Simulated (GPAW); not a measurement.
Records of electronic-structure calculations.

**Core-hole calculation of the O K edge in AgO (I4_1/a)**

The structure is tetragonal, space group I4_1/a (No. 88). The conventional cell has a = 6.833 Å, b = 6.833 Å, c = 9.122 Å, α = 90.00°, β = 90.00°, γ = 90.00°. Nearest to Ag lie 2 O at 2.17 Å. Nearest to Ag lie 4 O at 2.02 Å. O has 3 Ag at 2.02 to 2.17 Å nearest. Farther neighbours and most contacts between anions are not listed.

```yaml
method: X-ray absorption from dipole matrix elements to empty bands, plane-wave PAW LDA (and 1 further level or step)
program: GPAW 26.7.0
settings_of_one_run: absorber element O, edge K, core hole XCH, cutoff 500 eV, 4×4×4 k-mesh, smearing width 0.1 eV, charge keyword -1 e, hole distance 6.644 Å, k mesh spectrum 4×4×4, empty bands 129, core width tabulated 0.1559 eV
cost: 4 runs, 8.9 min in all on 4 MPI ranks of Intel Xeon 6975P-C (Granite Rapids), shared host (the runs of this entry)
notes: 1 further run of this session is left out of this account as redundant. The unit cell’s mesh shows no gap over 0.35 eV. That is right for a metallic compound; for a small-gap or correlated insulator it would be the fault of the functional or of the assumed magnetic order, and the hole would be screened too well. The mesh is coarse (0.33 Å⁻¹ between points), so small maxima may be mesh ripples. The structure is a published determination, not relaxed.
absorber_and_edge: O K, atom 9 of the ground-state input (counted from 1)
surroundings: 2 Ag at 2.02 Å and 1 Ag at 2.17 Å (distorted pyramidal, site symmetry 1)
highest_intensity_below_16_ev: 0.3 eV above the zero, height 2.24
photon_energy_of_the_zero_with_the_added_terms: 524.3 eV (raw 533.2 eV; LDA puts this hole about 4 eV below PBE, itself good to a few eV)
```

The O K edge of atom 9, with 2 Ag at 2.02 Å and 1 Ag at 2.17 Å (distorted pyramidal, site symmetry 1), has its highest intensity of the first 16 eV at 0.3 eV above the zero, near 525 eV in photon energy (LDA puts this hole about 4 eV below PBE, itself good to a few eV), 2.2 times the mean level of the first 20 eV (Gaussian full width 0.9 eV up to 4 eV, rising linearly to 3.5 eV at 25 eV). At the O K edge of atom 9 polarisation matters most near 0.2 eV, where the curves differ by 1.2 on this scale.

[Logs are printed without paths, hosts, clocks, repeated set-up lines and the standing remarks that a program may print on its own settings, such as how far it seeks lower states.]

[Hosts, paths, dates, database ids (printed as entryN), source tags and the programs' standing remarks are cut or masked in the printed files.]

[Lists of maxima count a maximum above −3 eV only where it reaches 4 % of the highest in the window and stands out from its surroundings by 2 % of it (1.5 % where it reaches 55 %); shoulders and weaker maxima are passed over, and of the rest the first, up to two pre-edge ones and the few strongest are named.]
